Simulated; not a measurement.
**O_i (9-fold void) (+1) in a 56-atom cell of Na2CrO4 (Cmcm)**

Wanted: the geometry of O_i (9-fold void) at charge +1 in Na2CrO4 (Cmcm), and the states that it brings. We take a cell of 56 host atoms with 1 O put in.

Main program and level: unnamed code; plane-wave PAW DFT, PBEsol and r2SCAN; relaxation and single points of a defect supercell at fixed charge in a uniform background.

Most raw output is cut from this account.

## Step 1: The structure

The cell holds 57 atoms: 16 Na, 8 Cr and 33 O. Cell: a = 11.628 Å, b = 9.203 Å, c = 10.917 Å, α = 70.0°, β = 48.1°, γ = 61.9°. It derives from Na2CrO4 (space group Cmcm). Nearest the centre at fractional (0.240, 0.250, 0.250): O57 at 0.00 Å, O49 at 2.22 Å, O42 at 2.22 Å, Cr21 at 2.23 Å, Cr17 at 2.23 Å, O25 at 2.27 Å, O46 at 2.30 Å, O53 at 2.30 Å. The cell carries charge +1.

Screening for the image-charge correction: ε∞ = (2.90, 2.85, 2.90), ε0 = (25.64, 6.29, 5.31), from a response run on this crystal (DFPT, PBEsol) at that run's own cell.

The cell's shortest repeat is 9.2 Å.

The total moment is held at 1 μB.

## Step 2: Relaxation, PBEsol

Random displacements of about 0.05 Å break the site symmetry at the start, so that the relaxation can reach a distorted minimum if there is one. Forces are taken at one point at (¼, ¼, ¼). The cell holds 1 electron fewer than the neutral one, with a uniform background that keeps it neutral on the whole. The electron count is odd, so at least one spin is unpaired; this run locks the moment at 1 μB.

Contents of qp1_M1.relax/input.yaml:

```yaml
crystal:
  lattice:
    - [0.0, 9.21092277, 7.09648259]
    - [5.85930775, 0.0, 7.09648259]
    - [5.85930775, 9.21092277, 0.0]
  atoms:
    - { symbol: Na, position: [0.03296053, 0.21703947, 0.28296053] }
    - { symbol: Na, position: [0.03296053, 0.21703947, 0.78296053] }
    - { symbol: Na, position: [0.53296053, 0.71703947, 0.28296053] }
    - { symbol: Na, position: [0.53296053, 0.71703947, 0.78296053] }
    - { symbol: Na, position: [0.46703947, 0.28296053, 0.21703947] }
    - { symbol: Na, position: [0.46703947, 0.28296053, 0.71703947] }
    - { symbol: Na, position: [0.96703947, 0.78296053, 0.21703947] }
    - { symbol: Na, position: [0.96703947, 0.78296053, 0.71703947] }
    - { symbol: Na, position: [0.25, 0.75, 0.25] }
    - { symbol: Na, position: [0.25, 0.75, 0.75] }
    - { symbol: Na, position: [0.75, 0.25, 0.25] }
    - { symbol: Na, position: [0.75, 0.25, 0.75] }
    - { symbol: Na, position: [0.0, 0.5, 0.0] }
    - { symbol: Na, position: [0.0, 0.5, 0.5] }
    - { symbol: Na, position: [0.5, 0.0, 0.0] }
    - { symbol: Na, position: [0.5, 0.0, 0.5] }
    - { symbol: Cr, position: [0.1981344, 0.0518656, 0.4481344] }
    - { symbol: Cr, position: [0.1981344, 0.0518656, 0.9481344] }
    - { symbol: Cr, position: [0.6981344, 0.5518656, 0.4481344] }
    - { symbol: Cr, position: [0.6981344, 0.5518656, 0.9481344] }
    - { symbol: Cr, position: [0.3018656, 0.4481344, 0.0518656] }
    - { symbol: Cr, position: [0.3018656, 0.4481344, 0.5518656] }
    - { symbol: Cr, position: [0.8018656, 0.9481344, 0.0518656] }
    - { symbol: Cr, position: [0.8018656, 0.9481344, 0.5518656] }
    - { symbol: O, position: [0.15665528, 0.40616721, 0.09383279] }
    - { symbol: O, position: [0.15665528, 0.40616721, 0.59383279] }
    - { symbol: O, position: [0.65665528, 0.90616721, 0.09383279] }
    - { symbol: O, position: [0.65665528, 0.90616721, 0.59383279] }
    - { symbol: O, position: [0.15616721, 0.90665528, 0.09334472] }
    - { symbol: O, position: [0.15616721, 0.90665528, 0.59334472] }
    - { symbol: O, position: [0.65616721, 0.40665528, 0.09334472] }
    - { symbol: O, position: [0.65616721, 0.40665528, 0.59334472] }
    - { symbol: O, position: [0.34334472, 0.09383279, 0.40616721] }
    - { symbol: O, position: [0.34334472, 0.09383279, 0.90616721] }
    - { symbol: O, position: [0.84334472, 0.59383279, 0.40616721] }
    - { symbol: O, position: [0.84334472, 0.59383279, 0.90616721] }
    - { symbol: O, position: [0.34383279, 0.59334472, 0.40665528] }
    - { symbol: O, position: [0.34383279, 0.59334472, 0.90665528] }
    - { symbol: O, position: [0.84383279, 0.09334472, 0.40665528] }
    - { symbol: O, position: [0.84383279, 0.09334472, 0.90665528] }
    - { symbol: O, position: [0.03112343, 0.21887657, 0.01041483] }
    - { symbol: O, position: [0.03112343, 0.21887657, 0.51041483] }
    - { symbol: O, position: [0.53112343, 0.71887657, 0.01041483] }
    - { symbol: O, position: [0.53112343, 0.71887657, 0.51041483] }
    - { symbol: O, position: [0.46887657, 0.28112343, 0.48958517] }
    - { symbol: O, position: [0.46887657, 0.28112343, 0.98958517] }
    - { symbol: O, position: [0.96887657, 0.78112343, 0.48958517] }
    - { symbol: O, position: [0.96887657, 0.78112343, 0.98958517] }
    - { symbol: O, position: [0.26041483, 0.98958517, 0.28112343] }
    - { symbol: O, position: [0.26041483, 0.98958517, 0.78112343] }
    - { symbol: O, position: [0.76041483, 0.48958517, 0.28112343] }
    - { symbol: O, position: [0.76041483, 0.48958517, 0.78112343] }
    - { symbol: O, position: [0.23958517, 0.51041483, 0.21887657] }
    - { symbol: O, position: [0.23958517, 0.51041483, 0.71887657] }
    - { symbol: O, position: [0.73958517, 0.01041483, 0.21887657] }
    - { symbol: O, position: [0.73958517, 0.01041483, 0.71887657] }
    - { symbol: O, position: [0.240385, 0.250146, 0.249854] }
  host:
    repeats: [1, 1, 1]
    atoms:
      - { symbol: Na, position: [0.03296053, 0.21703947, 0.28296053] }
      - { symbol: Na, position: [0.03296053, 0.21703947, 0.78296053] }
      # ... 54 more atoms of the perfect host
total_charge: 1
basis:
  ecutwfc: 420
  xc_grid: 2
hamiltonian:
  xc: pbesol
kpoints:
  mp_grid: { grid: [1, 1, 1], shift: [0.25, 0.25, 0.25] }
magnetization:
  spin_polarized: true
  initial_magnetization: 1
  spin_locking: { lock_magnetization: hard }
scf:
  occupations: { method: fixed }
  max_iter: 80
output:
  forces: true
  charged_corrections:
    epsilon: [2.9, 2.85, 2.9]
    static_epsilon: [25.64, 6.29, 5.31]
    defect_position: [0.240385, 0.250146, 0.249854]
relax:
  f_tol: 0.02
  max_steps: 80
  random_displacement: { amplitude: 0.05, seed: 7407 }
checkpoint:
  write: "../qp1_M1.relax.run"
  compress: false
  write_wavefunctions: true
  write_every: 100000
```

Command:

```console
$ dft run input.yaml --threads 4 --pin off --max-ram 7536MiB --backend cpu --events-out ev --progress --plain --runs-dir out
```

Wall time 5.9 min (4 threads of Arm Neoverse V2, shared host); peak memory 2.6 GiB; 23 min of CPU time.

Relaxation path:

| step | energy less that of the first step (eV) | largest force component (eV/Å) |
| --- | --- | --- |
| 1 | 0.0000 | 4.4620 |
| 2 | -1.4534 | 2.2798 |
| 3 | -2.0815 | 1.0849 |
| 4 | -2.4446 | 2.0089 |
| 5 | -3.1612 | 1.9737 |
| 6 | -3.7324 | 1.9569 |
| 7 | -3.8358 | 3.7351 |
| 8 | -4.1662 | 0.5369 |
| 9 | -4.2887 | 0.3910 |
| 10 | -4.3616 | 0.3549 |
| 11 | -4.4005 | 0.3688 |
| 12 | -4.4249 | 0.4717 |
| 13 | -4.4339 | 0.1814 |
| 14 | -4.4388 | 0.0475 |
| 15 | -4.4402 | 0.0189 |

The atoms that moved most (Å, from the sites as typed, ahead of the random displacement, the mean shift of all atoms taken out):

| atom | dx | dy | dz | length |
| --- | --- | --- | --- | --- |
| O57 | 1.137 | 0.071 | -0.966 | 1.494 |
| O42 | 0.197 | 0.337 | -0.303 | 0.495 |
| Na1 | -0.201 | -0.387 | 0.038 | 0.438 |
| Na14 | 0.319 | -0.065 | 0.173 | 0.369 |
| Na12 | 0.281 | -0.055 | -0.106 | 0.306 |
| O30 | -0.274 | 0.041 | 0.081 | 0.289 |
| O47 | 0.137 | 0.122 | 0.181 | 0.258 |
| Na2 | 0.220 | 0.047 | -0.027 | 0.227 |

The largest force component ends at 0.0189 eV/Å, within the tolerance of 0.02 eV/Å. The energy fell by 4.44 eV, counted from the randomly displaced start.

Neighbours of O57 at the end:

```csv
atom,distance (Å)
O42,1.341
Cr17,2.042
Na14,2.432
Na1,2.558
O49,2.668
O33,2.770
O53,2.824
O25,3.018
O35,3.038
```

Among the atoms that came to bonding distance: O42–O57 1.34 Å (from 2.22).

## Step 3: Levels and charges at this geometry

Defect states can disperse in a cell of this size, so the energy is taken again at a 2×2×2 shifted mesh, on the relaxed structure. This run also reports how far each state near the gap is spread, and the spin density at the nuclei.

The sampling is now a 2×2×2 shifted mesh.

Contents of qp1_M1.point/input.yaml:

```yaml
crystal:
  checkpoint: "../qp1_M1.relax.run"
  host: checkpoint
total_charge: 1
basis:
  ecutwfc: 420
  xc_grid: 2
hamiltonian:
  xc: pbesol
kpoints:
  mp_grid: { grid: [2, 2, 2], shift: [0.5, 0.5, 0.5] }
magnetization:
  spin_polarized: true
  initial_magnetization: 1
  spin_locking: { lock_magnetization: hard }
scf:
  occupations: { method: fermi_dirac, width: 0.01 }
  max_iter: 80
output:
  forces: true
  eigenvalues: true
  charged_corrections:
    epsilon: [2.9, 2.85, 2.9]
    static_epsilon: [25.64, 6.29, 5.31]
    defect_position: [0.240385, 0.250146, 0.249854]
  eigenstates: { localisation: true }
  populations: true
  efg: {}
  band_densities: [{ bands: [v1, v1] }, { bands: [c1, c1] }]
  write_density: true
  write_potential: true
  volumetric_format: npy
checkpoint:
  read: "../qp1_M1.relax.run"
  write: "../qp1_M1.point.run"
  compress: false
  write_wavefunctions: false
  write_every: 100000
```

Run time: 2.1 min. Hardware: 4 threads; peak memory 4.5 GiB.

Under PBEsol at a 2×2×2 shifted mesh the largest force component on this structure is 0.03 eV/Å.

States next to the filling edge at the first k-point, on the run's own zero (eigenstates.tsv). The participation number counts the atoms that a state is spread over, of 57; bands count from 0.

```csv
spin,band,energy (eV),occupation,participation,largest share on,share
down,220,2.840,1.00,19.0,O40,0.09
down,221,2.850,1.00,14.5,O35,0.14
down,222,2.880,1.00,13.2,O27,0.14
down,223,2.911,1.00,13.4,O32,0.17
down,224,2.953,1.00,15.0,O35,0.15
down,225,3.053,1.00,17.6,O35,0.11
down,226,3.301,0.00,3.1,O57,0.45
down,227,5.144,0.00,2.7,Cr17,0.57
down,228,5.402,0.00,2.6,Cr17,0.58
down,229,5.909,0.00,4.7,Cr17,0.43
down,230,5.983,0.00,14.1,Cr20,0.15
up,221,2.835,1.00,17.8,O40,0.10
up,222,2.844,1.00,13.8,O35,0.15
up,223,2.876,1.00,12.1,O27,0.16
up,224,2.905,1.00,12.7,O32,0.17
up,225,2.941,1.00,14.3,O35,0.15
up,226,3.044,1.00,17.0,O35,0.11
up,227,5.121,0.00,2.6,Cr17,0.58
up,228,5.387,0.00,2.6,Cr17,0.58
up,229,5.881,0.00,3.8,Cr17,0.48
up,230,5.981,0.00,13.9,Cr21,0.15
up,231,5.999,0.00,14.2,Cr20,0.18
```

Under PBEsol at the first k-point of a 2×2×2 shifted mesh, the highest filled state is spin down, spread over 18 of 57 atoms, and the lowest empty one, 0.25 eV above it, is spin down, spread over 3 of 57 atoms.

Löwdin populations of the atoms near the centre, and their excess over far atoms of the same element, which can also hold differences between inequivalent host sites (the log counts sites from 0):

```csv
atom,distance from the centre (Å),electrons,excess
O57,1.50,6.157,-0.480
O46,2.12,6.660,0.023
Cr21,2.21,12.736,-0.007
Cr17,2.22,12.733,-0.010
O49,2.24,6.549,-0.088
O25,2.34,6.589,-0.049
O53,2.35,6.638,0.001
O33,2.44,6.469,-0.168
```

The largest moments in the atoms' spheres: O57 0.31, O42 0.23, O53 0.05, O38 0.03, O25 0.02, O56 0.01 μB.

Isotropic hyperfine couplings from the contact spin densities (Fermi contact term with core polarisation, no dipolar part), the largest:

```
atom  isotope  distance from the centre (Å)  contact spin density (e/Å³)  A (MHz)
 O57      17O                          1.50                        0.153    -13.7
 O42      17O                          2.66                        0.114    -10.2
Cr17     53Cr                          2.22                       -0.108      4.0
 O53      17O                          2.35                       0.0418     -3.8
Na14     23Na                          3.26                     -0.00751     -1.3
 Na9     23Na                          4.56                      0.00690      1.2
Cr21     53Cr                          2.21                      -0.0310      1.2
 O25      17O                          2.34                       0.0108     -1.0
Na12     23Na                          4.39                     -0.00496     -0.9
 O56      17O                          4.81                      0.00868     -0.8
```

Spin density in the bc plane at fractional x = 0.240, through the centre, with atoms of Na and Cr and O within 0.45 Å of it.

Ten even steps from '_' (-1.69 × 1e-2 e/Å³) to '@' (7.91 × 1e-2 e/Å³), each cell a mean:
```
....................::::............................
....................................................
....................................................
....................................................
....................................................
....................................................
........................::::........................
....................................................
....................................................
....................................................
....................................................
....................................................
....................................................
____................................................
____................................................
::..........::::....................................
--::....................::......................::..
__....................--==--::::................::..
......................--****@@==::..................
........................::--%%++::..................
............................::::::..................
....................................................
....................................................
..................::::::............................
```
Columns run along b (9.2 Å), rows up along c (10.9 Å). Atoms in or near the plane, at fractional coordinates: Na at (0.75, 0.25), Na at (0.74, 0.75), Cr at (0.04, 0.43), Cr at (0.05, 0.94), O at (0.89, 0.57), O at (0.99, 0.27), O at (0.99, 0.78), O at (0.52, 0.23), O at (0.51, 0.71).

Valence density in the bc plane at fractional x = 0.240, through the centre, with atoms of Na and Cr and O within 0.45 Å of it. It is the smooth field of the valence electrons, not physical close to the nuclei.

Ten steps, logarithmic in the rise over the least value, from '0' (0 e/Å³) to '9' (15 e/Å³), each cell a mean:
```
76432100012211122210012335
99742100000000011110000136
78742100000000000000000124
55421000000000000111000245
76310000001222100367511257
76310000002466421389941146
44210000002578741158841013
11000000012467742002210000
00000001123555431000111000
00000001335775310000234310
10000002355665311000256542
32211001244433222100146653
76421000122211222210013446
99742100000000112210001237
89742100000000001100000125
55421100000000000011000245
75310000001222100267511257
76310000001356521379951146
44210000001468742158862013
11100000012356652012421000
00000000123565431000011000
00000001234786421000123210
11100001245566421000134432
22221000234433222100124443
```
Columns run along b (9.2 Å), rows up along c (10.9 Å). Atoms in or near the plane, at fractional coordinates: Na at (0.75, 0.25), Na at (0.74, 0.75), Cr at (0.04, 0.43), Cr at (0.05, 0.94), O at (0.89, 0.57), O at (0.99, 0.27), O at (0.99, 0.78), O at (0.52, 0.23), O at (0.51, 0.71).

Electrostatic potential energy in the bc plane at fractional x = 0.240, through the centre, with atoms of Na and Cr and O within 0.45 Å of it. With pseudopotentials it is smooth inside the atoms' cores, unlike the true potential.

Ten even steps from '_' (-39 eV) to '@' (10 eV), each cell a mean:
```
..::++%%@@@@@@@@@@@@@@@@@@@@@@@@@@@@@@@@@@@@@@%%**--
____..++%%@@@@@@@@@@@@@@@@@@@@@@@@@@@@@@@@@@@@@@**::
..__..==%%@@@@@@@@@@@@@@@@@@@@@@@@@@@@@@@@@@@@@@%%++
--====**%%@@@@@@@@@@@@@@@@@@@@@@@@%%%%%%%%@@@@@@##==
__--%%%%@@@@@@@@@@@@@@@@@@@@@@@@@@##--::++%%@@@@++__
__::%%@@@@@@@@@@@@@@@@##====##@@@@##..____**%%@@##--
####@@@@@@@@@@@@@@@@@@++____::##@@%%++::..++%%@@@@%%
@@@@@@@@@@@@@@@@@@%%%%##--__..##@@@@@@%%##%%@@@@@@@@
@@@@@@@@@@@@@@@@@@%%++----++**@@@@@@@@@@@@@@@@@@@@@@
@@@@@@@@@@@@@@@@@@##==....--**@@@@@@@@@@@@%%##%%@@@@
@@@@@@@@@@@@@@@@%%++==::..::++%%@@@@@@@@@@++::==##@@
**##%%@@@@@@@@@@@@##**##****##%%@@@@@@@@@@##--::++**
..::++%%@@@@@@@@@@@@@@@@@@@@@@@@@@@@@@@@@@@@%%##++::
____..++%%@@@@@@@@@@@@@@@@@@@@@@@@@@@@@@@@@@@@%%++..
______==%%@@@@@@@@@@@@@@@@@@@@@@@@@@@@@@@@@@@@@@##==
::--==**%%@@@@@@@@@@@@@@@@@@@@@@@@@@%%%%@@@@@@@@##==
__--##%%@@@@@@@@@@@@@@@@@@@@@@@@@@##==::++%%@@@@==__
__::%%@@@@@@@@@@@@@@@@%%==--**@@@@##..____==%%@@##::
**##@@@@@@@@@@@@@@@@@@##..__..**@@%%++..__==%%@@@@%%
@@@@@@@@@@@@@@@@@@%%##**==....++@@@@%%##**##%%@@@@@@
@@@@@@@@@@@@@@@@@@%%++::::==**%%@@@@@@@@@@@@@@@@@@@@
@@@@@@@@@@@@@@@@@@%%==..__..++%%@@@@@@@@@@@@%%@@@@@@
@@@@@@@@@@@@@@@@@@##++--..::==%%@@@@@@@@@@@@****%%@@
####%%@@@@@@@@@@@@%%####****##%%@@@@@@@@@@@@##**####
```
Columns run along b (9.2 Å; values clipped at the 3rd and 97th percentile), rows up along c (10.9 Å). Atoms in or near the plane, at fractional coordinates: Na at (0.75, 0.25), Na at (0.74, 0.75), Cr at (0.04, 0.43), Cr at (0.05, 0.94), O at (0.89, 0.57), O at (0.99, 0.27), O at (0.99, 0.78), O at (0.52, 0.23), O at (0.51, 0.71).

## Step 4: Single point, r2SCAN

r2SCAN on the same structure is run to see how far the result rests on the functional, though not on the errors that semilocal functionals share; the sampling changes too, to one point at (¼, ¼, ¼), so differences hold both changes.

The sampling is now one point at (¼, ¼, ¼).

Contents of qp1_M1.r2scan/input.yaml:

```yaml
crystal:
  checkpoint: "../qp1_M1.relax.run"
  host: checkpoint
total_charge: 1
basis:
  ecutwfc: 500
  xc_grid: 2
hamiltonian:
  xc: r2scan
kpoints:
  mp_grid: { grid: [1, 1, 1], shift: [0.25, 0.25, 0.25] }
magnetization:
  spin_polarized: true
  initial_magnetization: 1
  spin_locking: { lock_magnetization: hard }
scf:
  occupations: { method: fermi_dirac, width: 0.01 }
  max_iter: 80
output:
  forces: true
  eigenvalues: true
  charged_corrections:
    epsilon: [2.9, 2.85, 2.9]
    static_epsilon: [25.64, 6.29, 5.31]
    defect_position: [0.240385, 0.250146, 0.249854]
checkpoint:
  write: "../qp1_M1.r2scan.run"
  compress: false
  write_wavefunctions: false
  write_every: 100000
```

Elapsed: 88 s, on 4 threads; peak memory 3.4 GiB.

Under r2SCAN at one point at (¼, ¼, ¼) the largest force component on this structure is 0.45 eV/Å, so it isn't at rest in these settings. Filled and empty levels lie 0.59 eV apart, against 0.24 eV under PBEsol at the same k-points.

The largest moments in the atoms' spheres: O57 0.36, O42 0.26, O53 0.04, O38 0.02, O25 0.01, Cr17 -0.01 μB.

## Step 5: Outcome

```json
{
  "charge": "+1",
  "total moment": "1.00 μB, locked in the input",
  "energy gained in the first finished relaxation of this state as set up": "4.44 eV, from the start as set up",
  "largest displacement from the places given at the start (PBEsol)": "1.49 Å",
  "neighbours of O57 (PBEsol)": "O 1.34, Cr 2.04, Na 2.43, Na 2.56, O 2.67, O 2.77, O 2.82 Å",
  "highest filled state at the first k-point": "spin down, spread over 18 of 57 atoms",
  "lowest empty state at the first k-point": "0.25 eV above it, spin down, spread over 3 of 57 atoms",
  "largest moment in an atom's sphere": "0.36 μB on O57",
  "largest contact hyperfine coupling": "-13.7 MHz (17O, O57)"
}
```

In words: At charge +1 the cell relaxes by 4.44 eV from its start (a figure that depends in part on that start) in its first finished relaxation; after the last one (PBEsol) atoms stand up to 1.49 Å from the places given at the start; at the first k-point the highest filled state is spread over 18 of 57 atoms and the lowest empty one lies 0.25 eV above it. The energy fell by 4.440 eV from the randomly displaced start; against the sites as typed, O57 ends farthest off, by 1.49 Å, once the mean shift is taken out. O57 ends 1.50 Å from where it was put, so the defect's name tells the start alone. Keep in mind: PBEsol makes the gap too small and tends to spread out bound carriers.

[Logs are printed without paths, hosts, clocks, repeated set-up lines and the standing remarks that a program may print on its own settings, such as how far it seeks lower states.]

[Hosts, paths, dates, database ids (printed as entryN), source tags and the programs' standing remarks are cut or masked in the printed files.]

[A defect's name tells the site on which it was built; relaxed atoms can leave that site.]

[For some hosts the program warned that the k-mesh of the response run may be too coarse for force constants and the static dielectric constant; such warnings are not shown here.]
